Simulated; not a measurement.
# VS2 (model structure) sheet: optical absorption

A sheet has no bulk dielectric constant, so the results for VS2 (model structure) are given per area. The cell was made here by substitution or stacking, whether or not such a phase is known.

Program: an electronic-structure code. Level of theory: DFT, PBE, plane-wave PAW, default files, scalar-relativistic, independent-particle optical response without local fields. Results are calculated unless marked as measured.

Most raw output is cut from this account.

### 1. The structure

The cell holds 3 atoms: 1 V and 2 S. Its edges and angles: a = 3.203 Å, b = 3.203 Å, c = 29.753 Å, α = 90.0°, β = 90.0°, γ = 60.0°. All Ta replaced by V in a single layer of TaS2. Vacuum lies along c. The height across the vacuum is the one that the program set for its solve, not the one typed.

### 2. Relaxation

The structure was built or cut out here, so it is relaxed before any spectrum is computed.

This step: DFT, PBE, plane-wave PAW, default files, scalar-relativistic, relaxation.

Input file input.yaml:

```yaml
crystal:
  lattice:
    - [3.20324267, 0.0, 0.0]
    - [1.60162134, 2.77408952, 0.0]
    - [0.0, 0.0, 19.10141279]
  atoms:
    - { symbol: V, position: [0.66666667, 0.66666667, 0.50004119], spin: 2.0 }
    - { symbol: S, position: [0.0, 0.0, 0.57791413] }
    - { symbol: S, position: [0.0, 0.0, 0.42208587] }
  periodic: [true, true, false]
magnetization:
  spin_polarized: true
kpoints:
  mp_grid: { grid: [10, 10, 1] }
scf:
  occupations: { method: fermi_dirac, width: 0.05 }
hamiltonian:
  xc: pbe
  pseudopotentials: { kind: paw }
output:
  forces: true
  stress: true
relax:
  f_tol: 0.02
  max_steps: 50
  cell: {}
```

Command:

```
$ dft run input.yaml --threads 4 --pin off --max-ram 8192MiB --backend cpu --events-out ev --progress --plain --runs-dir out
```

Elapsed: 20 s, on 4 threads of Intel Xeon Platinum 8175M at 2.50GHz (Skylake/Cascade Lake), shared host; peak memory 0.65 GiB; 70 s of CPU time.

With the open boundary the program solves in a cell lengthened to 29.8 Å along the normal; volumes below are of that cell.

The steps of the relaxation:

```csv
step,energy less that of the first step (eV),largest force component (eV/Å),volume (Å³)
1,0.0000,0.0874,264.39
2,-0.0038,0.0871,261.02
3,-0.0041,0.0701,260.50
4,-0.0044,0.0006,260.55
5*,-0.0043,0.0005,260.55
```

Relaxation steps marked * repeat the geometry before them on a plane-wave basis chosen anew for their cell, so energy and pressure can jump there.

Forces are held to the 6 operations that the run works with; a distortion that breaks them can't arise in this run.

```csv
cell as run,before,after,change
a (Å),3.203,3.180,-0.7 %
b (Å),3.203,3.180,-0.7 %
```

The relaxed structure:

```xyz
3
Lattice="3.1799 0.0000 0.0000 1.5899 2.7539 0.0000 0.0000 0.0000 29.7531" Properties=species:S:1:pos:R:3
V     3.1799    1.8359    9.5510
S     0.0000    0.0000   11.0398
S     0.0000    0.0000    8.0621
```

The relaxation ends with a largest force component of 4.5e-4 eV/Å.

### 3. Ground state and bands

The self-consistent density comes first; it also tells whether there is a gap, which decides the occupations and the need for a Drude term.

This step: DFT, PBE, plane-wave PAW, default files, scalar-relativistic, ground state.

The cell differs from the one that the last finished run ended in (c 29.753 → 17.980 Å).

Input file input.yaml:

```yaml
crystal:
  lattice:
    - [3.1798924915, -2.9e-09, 0.0]
    - [1.5899462483, 2.7538676775, 0.0]
    - [0.0, 0.0, 17.98]
  atoms:
    - { symbol: V, position: [0.6666666667, 0.6666666667, 0.5000007669], spin: 2.0 }
    - { symbol: S, position: [0.0, 0.0, 0.582803947] }
    - { symbol: S, position: [0.0, 0.0, 0.417196053] }
magnetization:
  spin_polarized: true
kpoints:
  mp_grid: { grid: [10, 10, 1] }
  band_path:
    path:
      - [0.0, 0.0, 0.0]
      - [0.0, -0.5, 0.0]
      - [0.33333333, -0.33333333, 0.0]
      - [0.0, 0.0, 0.0]
    npoints: 20
scf:
  occupations: { method: fermi_dirac, width: 0.05 }
  n_extra_bands: 8
hamiltonian:
  xc: pbe
  pseudopotentials: { kind: paw }
output:
  forces: true
  stress: true
  populations: true
  write_bands: true
```

The job ended after 6.4 s (4 threads; peak memory 0.59 GiB; 24 s of CPU time).

Numbers from this step:

| Item | Value |
| --- | --- |
| free energy | -4719.1877 eV |
| Fermi energy | -1.105 eV |
| magnetization | 0.9296 μB |
| absolute magnetization | 1.118 μB |
| site moments | 0.7767, -0.03006, -0.03006 μB |
| electrons | 25 |
| symmetry operations | 12 |
| gap on the path | 0 eV |

There are states at the Fermi level within the smearing, so the occupations stay smeared and the carriers get a Drude term.

Both spins together. Electronic bands along the path, in eV, zero at the Fermi level; # counts the bands kept:

```csv
point,#12,#13,#14,#15,#16,#17,#18,#19
Γ,-1.11,-0.86,-0.86,0.05,0.99,2.50,2.50,2.65
halfway,-1.35,-1.12,-1.10,-0.52,0.36,1.59,1.78,2.25
M,-1.29,-1.08,-1.02,-0.71,0.07,1.14,1.42,2.00
halfway,-2.38,-1.43,-1.30,-0.34,0.45,1.04,1.71,2.09
K,-2.99,-1.55,-1.39,-0.08,0.75,0.76,1.87,2.11
halfway,-1.69,-0.92,-0.87,-0.58,0.30,1.46,1.59,2.06
Γ,-1.11,-0.86,-0.86,0.05,0.99,2.50,2.50,2.65
```

### 4. Spectrum

The spectrum is a sum over vertical transitions between filled and empty bands at the fixed density, so many empty bands are needed.

This step: DFT, PBE, plane-wave PAW, default files, scalar-relativistic, independent-particle optical response without local fields.

input.yaml, the sections that differ from step 3:

```yaml
kpoints:
  mp_grid: { grid: [13, 13, 1] }
scf:
  occupations: { method: fermi_dirac, width: 0.05 }
output:
  optics:
    e_range: [0, 15]
    de: 0.05
    sigma: 0.15
    drude_damping: 0.05
    nscf_kmesh: { grid: [24, 24, 1] }
    bands: { spectra_wanted_up_to: 15 }
# crystal, magnetization, hamiltonian: as in step 3
```

It took 53 s on 4 threads; peak memory 2.2 GiB.

This step gave:

| Property | Result |
| --- | --- |
| magnetization | 0.9349 μB |
| absolute magnetization | 1.124 μB |
| site moments | 0.7802, -0.03002, -0.03002 μB |
| strongest absorbance peak | 3.786 eV |
| peak absorbance | 21.05 % |
| bands summed | 51 |
| spectra valid up to | 20.89 eV |
| program's estimate of the k-sum error in Im epsilon | 0.09 % |
| electrons in the f-sum | 16.93 |

The absorbance of the free sheet, E ∥ x or y by photon energy; read off at these points:

```csv
photon energy (eV),"absorbance of the free sheet, E ∥ x or y (%)"
0.500,0.0639
0.750,0.405
1.000,2.80
1.250,5.20
1.500,4.86
1.750,6.11
2.000,11.6
2.100,12.8
2.250,10.1
2.500,3.50
2.750,4.23
3.000,10.7
3.250,14.6
3.500,17.4
3.750,21.0
3.800,21.0
4.000,18.0
4.250,13.6
4.500,11.3
4.750,12.2
5.000,10.3
5.250,12.3
5.450,13.6
5.500,13.4
5.750,11.4
6.000,5.86
6.250,4.86
6.500,4.00
6.750,3.24
7.000,2.83
7.250,2.27
7.500,2.54
7.750,2.64
8.000,2.64
8.250,2.13
8.500,2.70
8.750,3.82
9.000,9.41
9.250,10.4
9.500,15.1
9.750,17.3
10.000,20.2
10.250,17.5
10.500,14.5
10.750,14.6
11.000,13.5
11.250,11.8
11.500,12.2
11.750,10.5
12.000,9.25
12.250,10.3
12.500,12.8
12.650,14.0
12.750,13.4
13.000,9.21
13.250,7.93
13.500,7.39
13.750,8.09
14.000,8.36
14.250,7.76
14.500,6.67
14.750,6.85
15.000,6.12
```

The Im polarisability per area, E ∥ x or y has structure finer than the step of the table below, so its rows give means over 0.25 eV, whole bins alone (the curve runs from 0.3 to 15 eV). Peaks (eV: height): 1.200: 7.15, 2.050: 11.1, 3.750: 11.3, 10.000: 4.04.

The Im polarisability per area, E ∥ x or y by photon energy; means over each step:

```csv
photon energy (eV),"Im polarisability per area, E ∥ x or y (Å)"
0.50,0.251
0.75,1.05
1.00,4.58
1.25,6.68
1.50,5.46
1.75,6.05
2.00,9.81
2.25,7.77
2.50,2.62
2.75,2.74
3.00,6.29
3.25,8.24
3.50,9.59
3.75,11.1
4.00,8.79
4.25,5.90
4.50,4.56
4.75,4.50
5.00,3.78
5.25,4.20
5.50,4.42
5.75,3.40
6.00,1.72
6.25,1.29
6.50,1.01
6.75,0.781
7.00,0.651
7.25,0.520
7.50,0.538
7.75,0.552
8.00,0.528
8.25,0.429
8.50,0.504
8.75,0.788
9.00,1.74
9.25,2.06
9.50,2.90
9.75,3.47
10.00,3.96
10.25,3.29
10.50,2.59
10.75,2.50
11.00,2.24
11.25,1.90
11.50,1.88
11.75,1.59
12.00,1.35
12.25,1.49
12.50,1.85
12.75,1.88
13.00,1.27
13.25,1.03
13.50,0.944
13.75,1.00
14.00,1.03
14.25,0.927
14.50,0.788
14.75,0.774
```

Table of Re polarisability per area, E ∥ x or y by photon energy:

```csv
photon energy (eV),"Re polarisability per area, E ∥ x or y (Å)"
0.5,7.35
1.0,11.6
1.5,7.01
2.0,7.04
2.5,1.60
3.0,7.25
3.5,4.70
4.0,-3.00
4.5,-1.99
5.0,-1.67
5.5,-2.22
6.0,-2.88
6.5,-1.79
7.0,-1.02
7.5,-0.334
8.0,0.0906
8.5,0.905
9.0,1.79
9.5,1.61
10.0,-0.0134
10.5,-1.01
11.0,-1.29
11.5,-1.15
12.0,-1.02
12.5,-0.795
13.0,-1.62
13.5,-1.21
14.0,-1.15
14.5,-1.18
15.0,-1.14
```

### 5. Summary of results

- gap on the path: 0 eV
- strongest absorbance peak: 3.79 eV
- peak absorbance: 21.0 %

What this shows: At this level (PBE, independent particles) the VS2 sheet is metallic or nearly so and absorbs 10.1 % of green light at normal incidence. In the base run the highest peak of the absorbance, the carriers’ rise at the lowest energies apart, is 21.0 % of normally incident light, at 3.79 eV (E ∥ x, up to 15 eV). The carriers' damping of 0.05 eV is typed, not computed; it shapes the response at the lowest energies. The magnetic state comes from one start and need not be the lowest. In the base run the cell is 18.0 Å high, and the in-plane polarisability is (ε − 1) times that height over 4π; a run in another cell uses its own height. Bands touch or overlap by little at this level, so the carriers are few and their weight hangs on smearing, mesh and functional. The Fermi-Dirac width of 0.05 eV acts as an electron temperature of 580 K in the carriers' term.

[Logs are printed without paths, hosts, clocks, repeated set-up lines and the standing remarks that a program may print on its own settings, such as how far it seeks lower states.]

[Hosts, paths, dates, database ids (printed as entryN), source tags and the programs' standing remarks are cut or masked in the printed files.]
